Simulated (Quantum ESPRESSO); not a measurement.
Computed results, one entry a study.

```xyz
5
Lattice="3.823 -3.824 0.000 3.823 3.824 0.000 -0.001 0.000 5.407" Properties=species:S:1:pos:R:3 pbc="T T T" subject="Near-edge structure at the K K edge of KCaCl3 (Cm)" method="X-ray absorption near-edge structure, plane-wave PAW LDA, one-electron final states by a Lanczos continued fraction (and 2 further levels or steps)" program="Quantum ESPRESSO 7.5" settings_of_one_run="absorber element K, edge K, core hole FCH, operator dipole, 4×4×4 k-mesh, broadening Lorentzian half width 0.4 eV, core width tabulated 0.74 eV, cutoff 46 Ry, hole distance 5.407 Å" notes="The holes are only 5.4 Å apart, so the shape is probably not converged with cell size; no larger cell was run here. The structure is a computed Materials Project entry and may be a hypothetical form." absorber_and_edge="K K, atom 2 of the ground-state input (counted from 1)" surroundings="7 Cl at 3.75 to 3.83 Å and 5 Cl at 3.88 to 3.89 Å (distorted cuboctahedral, site symmetry m)" highest_intensity_below_24_ev="4.9 eV above the zero, height 2.65" photon_energy_of_the_zero_with_the_added_terms="3593.7 eV (raw 3613.5 eV; LDA puts this hole about 11 eV below PBE, itself good to a few eV)"
Ca    3.807    0.000    2.623
K     7.630    0.000    5.406
Cl    5.715   -1.927    2.610
Cl    3.878    0.000    5.326
Cl    5.715    1.927    2.610
```

Wall times in the study that this comes from, which may hold more runs than are used here (LDA, KCaCl3, 5 atoms), on shared hosts:

| program | run | k-mesh | cutoff | core hole | hardware | runs | wall time |
| --- | --- | --- | --- | --- | --- | --- | --- |
| Quantum ESPRESSO's pw.x | SCF | 5×5×5 | 46 Ry | – | 4 MPI ranks of Intel Xeon Platinum 8259CL at 2.50GHz (Skylake/Cascade Lake) | 1 | 58 s |
| Quantum ESPRESSO's xspectra.x | absorption spectrum | 4×4×4 | 46 Ry | – | 4 MPI ranks of Intel Xeon Platinum 8259CL at 2.50GHz (Skylake/Cascade Lake) | 1 | 2 min |
| Quantum ESPRESSO's xspectra.x | a stored spectrum broadened anew | 4×4×4 | 46 Ry | – | 1 thread of Intel Xeon Platinum 8259CL at 2.50GHz (Skylake/Cascade Lake) | 1 | 5.4 s |
| Quantum ESPRESSO's pw.x | SCF | 4×4×4 | 46 Ry | – | 4 MPI ranks of Intel Xeon Platinum 8259CL at 2.50GHz (Skylake/Cascade Lake) | 1 | 34 s |
| Quantum ESPRESSO's ld1.x | pseudopotential | – | – | FCH | 1 thread of Intel Xeon Platinum 8259CL at 2.50GHz (Skylake/Cascade Lake) | 1 | 1.1 s |
| Quantum ESPRESSO's pw.x | SCF | 4×4×4 | 46 Ry | FCH | 4 MPI ranks of Intel Xeon Platinum 8259CL at 2.50GHz (Skylake/Cascade Lake) | 1 | 36 s |
| Quantum ESPRESSO's xspectra.x | absorption spectrum | 4×4×4 | 46 Ry | FCH | 4 MPI ranks of Intel Xeon Platinum 8259CL at 2.50GHz (Skylake/Cascade Lake) | 1 | 2.2 min |
| Quantum ESPRESSO's xspectra.x | a stored spectrum broadened anew | 4×4×4 | 46 Ry | FCH | 1 thread of Intel Xeon Platinum 8259CL at 2.50GHz (Skylake/Cascade Lake) | 2 | 5.3 to 5.8 s each |
| Quantum ESPRESSO's ld1.x | pseudopotential | – | – | HCH | 1 thread of Intel Xeon Platinum 8259CL at 2.50GHz (Skylake/Cascade Lake) | 1 | 1.3 s |
| Quantum ESPRESSO's pw.x | SCF | 4×4×4 | 75 Ry | – | 4 MPI ranks of Intel Xeon Platinum 8259CL at 2.50GHz (Skylake/Cascade Lake) | 1 | 60 s |
| Quantum ESPRESSO's pw.x | SCF | 4×4×4 | 75 Ry | FCH | 4 MPI ranks of Intel Xeon Platinum 8259CL at 2.50GHz (Skylake/Cascade Lake) | 1 | 61 s |
| Quantum ESPRESSO's xspectra.x | absorption spectrum | 4×4×4 | 75 Ry | FCH | 4 MPI ranks of Intel Xeon Platinum 8259CL at 2.50GHz (Skylake/Cascade Lake) | 1 | 5.4 min |

Each time is that of one step. Some steps read the files of earlier runs, which need not all be listed here.

[Logs are printed without paths, hosts, clocks, repeated set-up lines and the standing remarks that a program may print on its own settings, such as how far it seeks lower states.]

[Hosts, paths, dates, database ids (printed as entryN), source tags and the programs' standing remarks are cut or masked in the printed files.]

[Lists of maxima count a maximum above −3 eV only where it reaches 4 % of the highest in the window and stands out from its surroundings by 2 % of it (1.5 % where it reaches 55 %); shoulders and weaker maxima are passed over, and of the rest the first, up to two pre-edge ones and the few strongest are named.]
